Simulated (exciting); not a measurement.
# Cl L₂,₃-edge absorption of Sr2NCl, all-electron BSE, part 2 of 2

Aim: the Cl L₂,₃ absorption edge of Sr2NCl with the electron–hole interaction treated explicitly, and what each term of the kernel does.

exciting sodium; X-ray absorption, core-level Bethe-Salpeter equation, exchange and statically screened direct term, Tamm-Dancoff, all-electron LAPW+lo LDA.

So far. Step 5 (Independent particles): Maxima (height): 4.2 eV (0.28), 11.9 eV (0.82), 13.4 eV (0.94) and 14.8 eV (0.91). The spectrum differs from the singlet run by 50 % r.m.s. Moving the earlier curve by +4.3 eV leaves 23 %. The highest maximum lies at 13.4 eV (0.94), against 9.4 eV (1.00). Step 6 (Exchange alone): Maxima (height): 4.2 eV (0.27), 11.9 eV (0.77), 13.5 eV (0.91) and 14.9 eV (0.90). The spectrum differs from the independent-particle run by 4 % r.m.s.

### 8. Another input

In this try the input is made faulty on purpose, to show what that does.

input.xml reads:

```
<input>
  <title>Sr2NCl</title>
  <structure speciespath="." autormt="false" epslat="1.0e-5">
    <crystal>
      <basevect>3.6741945034 2.1212971856 13.1636432091</basevect>
      <basevect>-3.6741945034 2.1212971856 13.1636432091</basevect>
      <basevect>0.0000000000 -4.2425943713 13.1636432091</basevect>
    </crystal>
    <species speciesfile="Sr.xml" rmt="2.464">
      <atom coord="0.7692000000 0.7692000000 0.7692000000"/>
      <atom coord="0.2308000000 0.2308000000 0.2308000000"/>
    </species>
    <species speciesfile="Cl.xml" rmt="2.300">
      <atom coord="0.0000000000 0.0000000000 0.0000000000"/>
    </species>
    <species speciesfile="N.xml" rmt="2.300">
      <atom coord="0.5000000000 0.5000000000 0.5000000000"/>
    </species>
  </structure>
  <groundstate do="skip" xctype="LDA_PW" ngridk="3 3 3" rgkmax="7" gmaxvr="14" nempty="8" swidth="0.001" maxscl="100" epsengy="1e-5"/>
  <xs xstype="BSE" ngridk="3 3 3" ngridq="3 3 3" vkloff="0.097 0.273 0.493" rgkmax="7" nempty="46" gqmax="3" lmaxapwwf="5" lmaxemat="3" broad="0.01654" tevout="true">
    <energywindow intv="6.441 8.120" points="456"/>
    <screening screentype="full" nempty="8"/>
    <BSE xas="true" xasspecies="2" xasatom="1" xasedge="L23" bsetype="singlet" nstlxas="1 42"/>
    <qpointset>
      <qpoint>0 0 0</qpoint>
    </qpointset>
    <plan>
      <doonly task="scrgeneigvec"/>
      <doonly task="scrwritepmat"/>
      <doonly task="screen"/>
      <doonly task="scrcoulint"/>
    </plan>
  </xs>
</input>
```

input.xml for the last start (plan only) reads:

```
  <plan>
    <doonly task="bse"/>
  </plan>
```

Run with:

```
OMP_NUM_THREADS=1 mpirun -n 4 exciting
OMP_NUM_THREADS=4 exciting
```

Numbers of over 12 decimals in the logs are rounded to 6 here.

What it wrote:

```text
| EXCITING SODIUM started for task scrgeneigvec ( 401)                         =
One-shot GS runs for BSE calculations
One-shot GS runs for k+qmt/2 grids
Info(xsgeneigvec): Generating eigenvectors for Q-point      1
Using screening GS parameters.
Info(xsgeneigvec): Generation of eigenvectors finished
| EXCITING SODIUM started for task scrwritepmat ( 420)                         =
Info(writepmatxs): Momentum matrix elements finished
Info(scrwritepmat): Momentum matrix elements for screening finished
| EXCITING SODIUM started for task screen ( 430)                               =
[...]
Info(setup_bse_block): Setting up RR part of hamiltonian
Info(setup_bse_block): Singlet spin state
Info(bse): Diagonalizing RR Hamiltonian (TDA)
Info(bse): Invoking Lapack routine ZHEEVR
      6804 eigen solutions found in the interval:
         i1=       1 i2=    6804
Info(bse): Writing excition energies and oscillator strengths to text file.
Info(makespectrum_dist): Making spectrum using formula for coupling with time reversed AR basis.
Info(makespectrum_dist): Using formalism for vanishing momentum transfer.
Info(writederived): Writing quantities derived from the macroscopic dielectric function.
Info(bselauncher): Spectrum finished for iqmt=  1
Info(bselauncher): All done for BSE type singlet
```

Wall time 12 min (4 MPI ranks of Arm Neoverse V2, shared host).

The input has a fault: far too few empty states in the screening. Against the singlet run the r.m.s. difference is 24 %. The highest maximum lies at 8.8 eV (1.03), against 9.4 eV (1.00). The first bright state moves from -0.69 to -0.95 eV. Too few states underscreen, so the attraction is too strong.

| E (eV) | first run | this run |
| --- | --- | --- |
| -4.0 | 0.02 | 0.03 |
| -3.0 | 0.03 | 0.04 |
| -2.0 | 0.06 | 0.09 |
| -1.0 | 0.19 | 0.35 |
| 0.0 | 0.31 | 0.47 |
| 1.0 | 0.52 | 0.90 |
| 2.0 | 0.56 | 0.62 |
| 3.0 | 0.49 | 0.64 |
| 4.0 | 0.42 | 0.54 |
| 5.0 | 0.47 | 0.76 |
| 6.0 | 0.73 | 0.97 |
| 7.0 | 0.86 | 0.88 |
| 8.0 | 0.81 | 0.87 |
| 9.0 | 0.94 | 1.01 |
| 10.0 | 0.93 | 0.81 |
| 11.0 | 0.89 | 0.73 |
| 12.0 | 0.81 | 0.63 |
| 13.0 | 0.65 | 0.50 |
| 14.0 | 0.62 | 0.49 |
| 15.0 | 0.50 | 0.41 |
| 16.0 | 0.48 | 0.39 |
| 17.0 | 0.48 | 0.41 |
| 18.0 | 0.47 | 0.41 |
| 19.0 | 0.53 | 0.45 |
| 20.0 | 0.59 | 0.48 |

### 9. Coarser mesh

Changed against the first singlet run: k mesh from 3×3×3 to 2×2×2.

input.xml: that of step 8 with these lines changed.

```diff
@@ -20,5 +20,5 @@
   <groundstate do="skip" xctype="LDA_PW" ngridk="3 3 3" rgkmax="7" gmaxvr="14" nempty="8" swidth="0.001" maxscl="100" epsengy="1e-5"/>
-  <xs xstype="BSE" ngridk="3 3 3" ngridq="3 3 3" vkloff="0.097 0.273 0.493" rgkmax="7" nempty="46" gqmax="3" lmaxapwwf="5" lmaxemat="3" broad="0.01654" tevout="true">
+  <xs xstype="BSE" ngridk="2 2 2" ngridq="2 2 2" vkloff="0.097 0.273 0.493" rgkmax="7" nempty="46" gqmax="3" lmaxapwwf="5" lmaxemat="3" broad="0.01654" tevout="true">
     <energywindow intv="6.441 8.120" points="456"/>
-    <screening screentype="full" nempty="8"/>
+    <screening screentype="full" nempty="71"/>
     <BSE xas="true" xasspecies="2" xasatom="1" xasedge="L23" bsetype="singlet" nstlxas="1 42"/>
@@ -28,2 +28,4 @@
     <plan>
+      <doonly task="xsgeneigvec"/>
+      <doonly task="writepmatxs"/>
       <doonly task="scrgeneigvec"/>
```

input.xml for the exchange start (cutoff and plan only) reads:

```
  gqmax="2.5"
  <plan>
    <doonly task="exccoulint"/>
  </plan>
```

input.xml for the last start (plan only) reads:

```
  <plan>
    <doonly task="bse"/>
  </plan>
```

Run with:

```
OMP_NUM_THREADS=1 mpirun -n 4 exciting
OMP_NUM_THREADS=1 mpirun -n 4 exciting
OMP_NUM_THREADS=4 exciting
```

What it wrote:

```text
| EXCITING SODIUM started for task xsgeneigvec ( 301)                          =
One-shot GS runs for BSE calculations
One-shot GS runs for k+qmt/2 grids
Info(xsgeneigvec): Generating eigenvectors for Q-point      1
Info(xsgeneigvec): Generation of eigenvectors finished
| EXCITING SODIUM started for task writepmatxs ( 320)                          =
Info(writepmatxs): Momentum matrix elements finished
| EXCITING SODIUM started for task scrgeneigvec ( 401)                         =
One-shot GS runs for BSE calculations
One-shot GS runs for k+qmt/2 grids
[...]
Info(setup_bse_block): Setting up RR part of hamiltonian
Info(setup_bse_block): Singlet spin state
Info(bse): Diagonalizing RR Hamiltonian (TDA)
Info(bse): Invoking Lapack routine ZHEEVR
      2016 eigen solutions found in the interval:
         i1=       1 i2=    2016
Info(bse): Writing excition energies and oscillator strengths to text file.
Info(makespectrum_dist): Making spectrum using formula for coupling with time reversed AR basis.
Info(makespectrum_dist): Using formalism for vanishing momentum transfer.
Info(writederived): Writing quantities derived from the macroscopic dielectric function.
Info(bselauncher): Spectrum finished for iqmt=  1
Info(bselauncher): All done for BSE type singlet
```

The job ended after 5.2 min (4 MPI ranks).

These settings are cheaper. Against the singlet run the r.m.s. difference is 6 %. The highest maximum lies at 9.1 eV (1.01), against 9.4 eV (1.00). The first bright state moves from -0.69 to -0.65 eV. The lowest bare transition of this run lies at 0.30 eV, against 0.01. A coarse mesh samples few band energies, and it inflates the long-range part of the attraction.

| E (eV) | first run | this run |
| --- | --- | --- |
| -4.0 | 0.02 | 0.02 |
| -3.0 | 0.03 | 0.03 |
| -2.0 | 0.06 | 0.05 |
| -1.0 | 0.19 | 0.17 |
| 0.0 | 0.31 | 0.28 |
| 1.0 | 0.52 | 0.51 |
| 2.0 | 0.56 | 0.57 |
| 3.0 | 0.49 | 0.50 |
| 4.0 | 0.42 | 0.43 |
| 5.0 | 0.47 | 0.47 |
| 6.0 | 0.73 | 0.70 |
| 7.0 | 0.86 | 0.88 |
| 8.0 | 0.81 | 0.78 |
| 9.0 | 0.94 | 1.00 |
| 10.0 | 0.93 | 0.87 |
| 11.0 | 0.89 | 0.89 |
| 12.0 | 0.81 | 0.81 |
| 13.0 | 0.65 | 0.74 |
| 14.0 | 0.62 | 0.62 |
| 15.0 | 0.50 | 0.53 |
| 16.0 | 0.48 | 0.49 |
| 17.0 | 0.48 | 0.44 |
| 18.0 | 0.47 | 0.46 |
| 19.0 | 0.53 | 0.55 |
| 20.0 | 0.59 | 0.65 |

### 10. The levels of theory side by side

| level | curve passes 0.15 (eV) | highest maximum (eV) | its height |
| --- | --- | --- | --- |
| IP | 1.7 | 13.4 | 0.94 |
| RPA | 1.9 | 13.5 | 0.91 |
| singlet | -1.1 | 9.4 | 1.00 |

| E (eV) | IP | RPA | singlet |
| --- | --- | --- | --- |
| -4.0 | 0.01 | 0.01 | 0.02 |
| -3.0 | 0.01 | 0.01 | 0.03 |
| -2.0 | 0.01 | 0.01 | 0.06 |
| -1.0 | 0.02 | 0.02 | 0.19 |
| 0.0 | 0.04 | 0.04 | 0.31 |
| 1.0 | 0.09 | 0.08 | 0.52 |
| 2.0 | 0.17 | 0.16 | 0.56 |
| 3.0 | 0.23 | 0.21 | 0.49 |
| 4.0 | 0.28 | 0.26 | 0.42 |
| 5.0 | 0.27 | 0.26 | 0.47 |
| 6.0 | 0.25 | 0.24 | 0.73 |
| 7.0 | 0.25 | 0.24 | 0.86 |
| 8.0 | 0.33 | 0.30 | 0.81 |
| 9.0 | 0.51 | 0.47 | 0.94 |
| 10.0 | 0.60 | 0.55 | 0.93 |
| 11.0 | 0.72 | 0.67 | 0.89 |
| 12.0 | 0.82 | 0.77 | 0.81 |
| 13.0 | 0.88 | 0.83 | 0.65 |
| 14.0 | 0.84 | 0.83 | 0.62 |
| 15.0 | 0.91 | 0.90 | 0.50 |
| 16.0 | 0.76 | 0.76 | 0.48 |
| 17.0 | 0.67 | 0.68 | 0.48 |
| 18.0 | 0.63 | 0.64 | 0.47 |
| 19.0 | 0.61 | 0.61 | 0.53 |
| 20.0 | 0.69 | 0.69 | 0.59 |

### 11. Outcome

```
absorber and edge   : Cl L₂,₃, atom 3
surroundings        : 6 Sr at 3.10 Å (distorted octahedral, site symmetry -3m)
first bright state  : -0.69 eV from the Kohn–Sham onset, on this mesh
highest maximum     : 9.4 eV
cost of the BSE run : 27 min on 4 MPI ranks of Arm Neoverse V2, shared host; the last task ran on as many threads
```

Is a core exciton bound? Yes on this mesh: the first bright state (over 5 % of the brightest) lies at -0.69 eV from the Kohn–Sham onset. Changing the half width (eV) from 0.45 to 0.11 alters the spectrum by 14 % r.m.s. Exchange alone changes the independent-particle spectrum by 4 % r.m.s. With 27 k points the binding energies are rough, and fine structure above the first lines is partly noise of the mesh. Exchange and the short-range direct term aren't converged in the kernel cutoff. The zero comes from the unshifted 3×3×3 ground-state mesh; it is exact only where the band minimum lies on that mesh. The conduction states carry no spin here, so the exchange coupling to the spinor core hole is only partly held. The Kohn–Sham onset, 187 eV, is no photon energy: the scale needs a rigid shift. Bands and screening come from semilocal DFT, whose small gap overscreens. Vibrations and energy-dependent lifetimes are left out. The structure is a published determination, not relaxed.

[Banner, clock and machine lines of the logs are left out without a mark of their own.]

[Logs are printed without paths, hosts, clocks, repeated set-up lines and the standing remarks that a program may print on its own settings, such as how far it seeks lower states.]

[Hosts, paths, dates, database ids (printed as entryN), source tags and the programs' standing remarks are cut or masked in the printed files.]
